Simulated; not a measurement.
The system is Gd3InTe, space group Pm-3m.

```yaml
crystal:
  lattice:
    - [5.60449, 0.00000, 0.00000]
    - [0.00000, 5.60449, 0.00000]
    - [0.00000, 0.00000, 5.60449]
  atoms:
    - { symbol: Gd, position: [0.00000, 0.50000, 0.50000] }
    - { symbol: Gd, position: [0.50000, 0.50000, 0.00000] }
    - { symbol: Gd, position: [0.50000, 0.00000, 0.50000] }
    - { symbol: In, position: [0.00000, 0.00000, 0.00000] }
    - { symbol: Te, position: [0.50000, 0.50000, 0.50000] }
```

Computed with an electronic-structure code: PBEsol with U = 6 eV on Gd f; plane-wave spin-polarised DFT, collinear, default PAW files, self-consistent single point. Settings: cutoff 420 eV, 8×8×8 k-mesh, Fermi-Dirac occupations, smearing width 0.1 eV, initial order ferro +++, supercell matrix ([1, 0, 0], [0, 1, 0], [0, 0, 1]), start orbitals atoms, starting moments 7 7 7 0 0 μB. The run is spin-polarised. Functional: PBEsol with U = 6 eV on Gd f. The 4f shell is half filled, so it carries no orbital moment to first order.

Q: Predict the site moment.

By Hund's rule a half-filled 4f shell holds seven parallel spins, so Gd carries about 7 μB. The site moments add up to 21.16 μB, near the cell's 21.98 μB; the rest lies between the atoms. Symmetry leaves 3 kinds of site among the 5 atoms, and equivalent atoms carry values of equal size. Of the site moment by atom, the largest in size is 7.11 μB, on Gd1.

Site moment by atom:

```
atom  site moment (μB)
 Gd1              7.11
 Gd2              7.11
 Gd3              7.11
 In4             -0.13
 Te5             -0.04
```

Cost of the run (SCF, PBEsol+U, spin-polarised, Gd3InTe, 5 atoms, k-mesh 8×8×8, cutoff 420 eV): 56 s of wall time on 2 threads of Arm Neoverse V2, shared host.

[Logs and program files are shortened in this print: banners, set-up blocks, solver, clock and traceback lines can be left out without a mark of their own.]

[Logs are printed without paths, hosts, clocks, repeated set-up lines and the standing remarks that a program may print on its own settings, such as how far it seeks lower states.]

[Hosts, paths, dates, database ids (printed as entryN), source tags and the programs' standing remarks are cut or masked in the printed files.]

[Where a cell is said to come from a database of computed structures, the database is the Materials Project.]
